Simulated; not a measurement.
```
! title: From HSE06 to G0W0: BiOBr (P4/nmm)
! method: G0W0 on HSE06, plane waves, PAW (and 1 further level or step)
! program: unnamed code
! settings of one run: cutoff 420 eV, 4×4×2 k-mesh, default PAW, empty bands 795, screening cutoff 200 eV, screening contour deformation, QP bands (v2, c2)
! cost: 2 runs, 1.7 min in all on 1 × NVIDIA H100 80GB HBM3 (shared by 3 runs) with 3 threads of AMD EPYC 7R13 (Zen 3), shared host (the runs of this entry)
! notes: The database entry behind the starting cell differs from later determinations by our own check (0.1 to 0.3 % short, probably kX units). In doubt: masses and optical values from hybrid runs of this build are listed as unsure (in some of the runs), which bears on the screening that GW takes from such a start. The cell and positions come from the Crystallography Open Database and are kept as given unless a step says otherwise. Limits: no spin-orbit coupling.
! HSE06 gap over mesh and listed points: 3.035 eV, from k = (0.000, 0.400, 0.500) to k = (0.000, 0.000, 0.500)
! G0W0@HSE06 gap over 10 of 12 irreducible mesh points: 3.717 eV, from k = (0.000, -0.500, -0.500) to k = (0.000, 0.000, -0.500)
! GW settings: 4×4×2 mesh, 795 empty bands, screening to 200 eV
! known limits: finite bands, screening cutoff and k mesh; no spin-orbit coupling in G0W0
CELL_PARAMETERS angstrom
3.91600 0.00000 0.00000
0.00000 3.91600 0.00000
0.00000 0.00000 8.07700
ATOMIC_POSITIONS crystal
Bi 0.00000 0.50000 0.15400
Bi 0.50000 0.00000 0.84600
Br 0.00000 0.50000 0.65300
Br 0.50000 0.00000 0.34700
O 0.00000 0.00000 0.00000
O 0.50000 0.50000 0.00000
```

[Paths, hosts, dates, memory and timing lines, banners, echoed tables and standing remarks are left out of the program output.]

[Logs are printed without paths, hosts, clocks, repeated set-up lines and the standing remarks that a program may print on its own settings, such as how far it seeks lower states.]

[Runs of the session that timed out or met a known fault of the program may be left out.]

[Cells called generated may have been cut or substituted from an entry of the Crystallography Open Database or the Materials Project.]

[Hosts, paths, dates, database ids (printed as entryN), source tags and the programs' standing remarks are cut or masked in the printed files.]
